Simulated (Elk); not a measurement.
## MnAu2: parallel, opposed and spinless runs

Does MnAu2 prefer parallel or opposed moments, or none?

Main program and level: Elk 11.2.3 (patched build); PBE; all-electron APW+lo, Dirac cores, scalar-relativistic bands.

This is a report of a sequence of runs, with most program output left out.

## (1) The structure

It takes space group I4/mmm (No. 139, tetragonal). Conventional cell: a = 3.388 Å, b = 3.388 Å, c = 8.755 Å, α = 90.00°, β = 90.00°, γ = 90.00°. Nearest to Mn lie 10 Au at 2.78 to 2.97 Å. Au has 5 Mn at 2.78 to 2.97 Å and 5 Au at 2.81 to 2.86 Å nearest. Farther neighbours are not listed.

The cell comes from a database of computed structures and need not be the stable phase.

## (2) Start 1: ferro +

Parallel moments need no larger cell; this start tests for a ferromagnetic state only.

The last three numbers of an atom's line are a seed field in its sphere. It points against the wanted moment and shrinks by the factor reducebf each loop.

Input file elk.in:

```
tasks
  0
  33
  73

xctype
  20

rgkmax
  7.0

nempty
  8

swidth
  0.001837

reducebf
  0.5

epsengy
  1e-05

maxscl
  100

lmaxi
  3

spinpol
  .true.

sppath
  './'

avec
  -3.20141888860 3.20141888860 8.27257336182
  3.20141888860 -3.20141888860 8.27257336182
  3.20141888860 3.20141888860 -8.27257336182

atoms
  2
  'Mn.in'
  1
  0.0000000000 0.0000000000 0.0000000000   0.000000 0.000000 -0.175000
  'Au.in'
  2
  0.6603277800 0.6603277800 0.0000000000   0.000000 0.000000 0.000000
  0.3396722200 0.3396722200 0.0000000000   0.000000 0.000000 0.000000

ngridk
  12 12 12

plot3d
  0 0 0
  1 0 0
  0 1 0
  0 0 1
  25 25 25
```

Command:

```console
> OMP_NUM_THREADS=16 elk
```

Run time: 4.2 min. Hardware: 16 threads of Arm Neoverse V1, shared host; peak memory 1.9 GiB.

Spin moment in the muffin-tin sphere by atom:

```tsv
atom	spin moment in the muffin-tin sphere (μB)
Mn1	3.88
Au2	0.03
Au3	0.03
```

Read from the output:

- density of states at the Fermi level: 0.7969 states/eV/cell
- moment between the spheres: 0.08758 μB
- magnetization: 4.035 μB
- final state: ferromagnetic

After 21 cycles the largest moment stands at 3.88 μB.

## (3) Start 2: antiferro q=(0,0,1/2) +-

Reversing part of the moments tests the sign of the couplings between them.

The cell is doubled to 6 atoms to hold this order. Its mesh is chosen so that both cells sample the same points.

Input file elk.in:

```
tasks
  0

xctype
  20

rgkmax
  7.0

nempty
  8

swidth
  0.001837

reducebf
  0.5

epsengy
  1e-05

maxscl
  100

lmaxi
  3

spinpol
  .true.

sppath
  './'

avec
  -3.20141888860 3.20141888860 8.27257336182
  3.20141888860 -3.20141888860 8.27257336182
  6.40283777719 6.40283777719 -16.54514672365

atoms
  2
  'Mn.in'
  2
  0.0000000000 0.0000000000 0.0000000000   0.000000 0.000000 -0.175000
  0.0000000000 0.0000000000 0.5000000000   0.000000 0.000000 0.175000
  'Au.in'
  4
  0.6603277800 0.6603277800 0.0000000000   0.000000 0.000000 0.000000
  0.6603277800 0.6603277800 0.5000000000   0.000000 0.000000 0.000000
  0.3396722200 0.3396722200 0.0000000000   0.000000 0.000000 0.000000
  0.3396722200 0.3396722200 0.5000000000   0.000000 0.000000 0.000000

ngridk
  12 12 6
```

Command:

```console
> OMP_NUM_THREADS=16 elk
```

Run time: 16 min. Hardware: 16 threads; peak memory 3.4 GiB; 3.9 h of CPU time.

Spin moment in the muffin-tin sphere by atom:

```tsv
atom	spin moment in the muffin-tin sphere (μB)
Mn1	3.94
Mn2	-3.94
Au3	-0.01
Au4	0.01
Au5	-0.01
Au6	0.01
```

This step gave:

| Item | Value |
| --- | --- |
| density of states at the Fermi level | 3.566 states/eV/cell |
| moment between the spheres | 0 μB |
| magnetization | 0 μB |
| final state | antiferromagnetic |

It lies 165 meV a seeded atom over the first start, and its largest moment is 3.94 μB against 3.88 μB.

## (4) Run 3 (no spin polarisation)

A run without seeds gives the energy of the state without moments.

Input file elk.in:

```
tasks
  0

xctype
  20

rgkmax
  7.0

nempty
  8

swidth
  0.001837

epsengy
  1e-05

maxscl
  100

lmaxi
  3

sppath
  './'

avec
  -3.20141888860 3.20141888860 8.27257336182
  3.20141888860 -3.20141888860 8.27257336182
  3.20141888860 3.20141888860 -8.27257336182

atoms
  2
  'Mn.in'
  1
  0.0000000000 0.0000000000 0.0000000000   0.000000 0.000000 0.000000
  'Au.in'
  2
  0.6603277800 0.6603277800 0.0000000000   0.000000 0.000000 0.000000
  0.3396722200 0.3396722200 0.0000000000   0.000000 0.000000 0.000000

ngridk
  12 12 12
```

Command:

```console
> OMP_NUM_THREADS=16 elk
```

The job ended after 30 s (16 threads; peak memory 0.52 GiB).

This step gave:

```yaml
density_of_states_at_the_fermi_level: 9.854 states/eV/cell
final_state: non-magnetic (no spin polarisation)
```

It lies 1953 meV a seeded atom over the first start.

## (5) Ranking

These are free energies at a smearing of 0.05 eV, so its entropy term is in the differences. They are divided by the number of seeded atoms, so that cells of unlike size compare. Wavevectors q in the names are fractions of the reciprocal vectors of the first run's cell.

Orders:

```tsv
start	final state	typed order kept	energy over the lowest (meV a seeded atom)	largest sphere moment (μB)	net moment (μB a primitive cell)	DOS at the Fermi level (states/eV a primitive cell)	mesh matched	CPU time (s)
ferro +	ferromagnetic	yes	0	3.883	4.035	0.7969	yes	3108
antiferro q=(0,0,1/2) +-	antiferromagnetic	yes	165.1	3.944	0	1.783	yes	14038
no spin polarisation	non-magnetic	-	1953	0	0	9.854	yes	394.6
```

## (6) Results

| Property | Result |
| --- | --- |
| lowest state found | ferromagnetic (typed ferro +) |
| largest site moment | 3.88 μB |
| next state | antiferromagnetic, 165 meV a seeded atom higher |
| energy gained by spin polarisation | 1953 meV a seeded atom |

What this shows: The lowest state found is ferromagnetic, reached from the start ferro +, with moments up to 3.88 μB. The next state costs 165 meV a seeded atom. Forming the largest moments gains far more than ordering them, so they should outlast the ordering temperature. Only 3 starts are shown; other collinear patterns, canted and longer-period orders are not.

[Logs and program files are shortened in this print: banners, set-up blocks, solver, clock and traceback lines can be left out without a mark of their own.]

[Logs are printed without paths, hosts, clocks, repeated set-up lines and the standing remarks that a program may print on its own settings, such as how far it seeks lower states.]

[Hosts, paths, dates, database ids (printed as entryN), source tags and the programs' standing remarks are cut or masked in the printed files.]

[Where a cell is said to come from a database of computed structures, the database is the Materials Project.]
